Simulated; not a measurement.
# KF (Pm-3m): vibrational entropy S against temperature, fitted and tested on a withheld row

System: KF (Pm-3m), 1 K and 1 F in the cell. Cell as run: a = 3.083, b = 3.083, c = 3.083 Å, angles 90.0, 90.0, 90.0°, 2 atoms. From the study “Lattice dynamics of KF (Pm-3m)”.

Method: DFT LDA, scalar-relativistic, plane waves, PAW; PAW set soft_1. Settings shared by all rows: cutoff 420 eV, 8×8×8 k-mesh, 4×4×4 q-mesh, fixed occupations, PAW set soft 1. Without the field, the optical modes at Γ form one degenerate level at 181 cm⁻¹. With the macroscopic field of the longitudinal modes the top of the zone-centre spectrum lies at 337 cm⁻¹, against 181 cm⁻¹ without it. These are harmonic frequencies at zero temperature: anharmonic shifts, linewidths and thermal expansion are left out.

Harmonic thermodynamic functions per atom, from the density of states. Interpolated from a 4×4×4 q mesh.

The table, with one value held back:

| temperature (K) | vibrational entropy S (J/mol-atom/K) |
| --- | --- |
| 0 | 0.00 |
| 50 | 2.34 |
| 100 | 9.48 |
| 200 | 22.52 |
| 300 | ? |
| 400 | 38.52 |
| 500 | 43.93 |
| 600 | 48.39 |
| 700 | 52.18 |
| 800 | 55.47 |
| 900 | 58.39 |
| 1000 | 61.00 |

Fit the rows given and predict the vibrational entropy S at temperature = 300 K.

**Law.** At high temperature the harmonic entropy is S = 3R [ln(T/θ₀) + 1] + b/T², with kθ₀ the geometric mean of ħω, so S − 3R ln T is a straight line in 1/T² (3R = 24.943 J/(mol K), T in K). Only rows from 300 K up are used. In symbols, S − 3R ln T = c0 + c1 (10⁴/T²), with vibrational entropy S in J/mol-atom/K.

**Fit.** Least squares on 7 rows: the means are 0.026951 for 10⁴/T² and -111.18 for S − 3R ln T; the sums about the means are Sxx = 0.00210642 and Sxy = 0.0151445. So c1 = Sxy/Sxx = 7.1897 and c0 = -111.18 − c1 × 0.026951 = -111.374.

| temperature (K) | 10⁴/T² | S − 3R ln T | computed | fit | computed − fit |
| --- | --- | --- | --- | --- | --- |
| 400 | 0.0625 | -110.9275 | 38.52 | 38.523 | -0.003 |
| 500 | 0.04 | -111.0835 | 43.93 | 43.927 | 0.003 |
| 600 | 0.027778 | -111.1712 | 48.39 | 48.387 | 0.003 |
| 700 | 0.020408 | -111.2262 | 52.18 | 52.179 | 0.001 |
| 800 | 0.015625 | -111.2669 | 55.47 | 55.475 | -0.005 |
| 900 | 0.012346 | -111.2849 | 58.39 | 58.390 | 0.000 |
| 1000 | 0.01 | -111.3029 | 61.00 | 61.001 | -0.001 |

The intercept is 3R (1 − ln θ₀), so θ₀ = exp(1 − c0/3R) = 236 K, or 164 cm⁻¹.

**Prediction.** At temperature = 300 K, 10⁴/T² = 0.11111, the fit gives S − 3R ln T = -110.5752, so the law predicts 31.697 J/mol-atom/K. The computed value is 31.69 J/mol-atom/K, within one unit of its last digit of the prediction. The row lies beyond the fitted rows, so this is an extrapolation.

Measured cost: 32 s on 4 threads of Arm Neoverse V2, shared host (DFPT phonons, LDA, KF, 2 atoms, k-mesh 8×8×8, cutoff 420 eV, q-mesh 4×4×4).

[Hosts, paths, dates, database ids (printed as entryN), source tags and the programs' standing remarks are cut or masked in the printed files.]
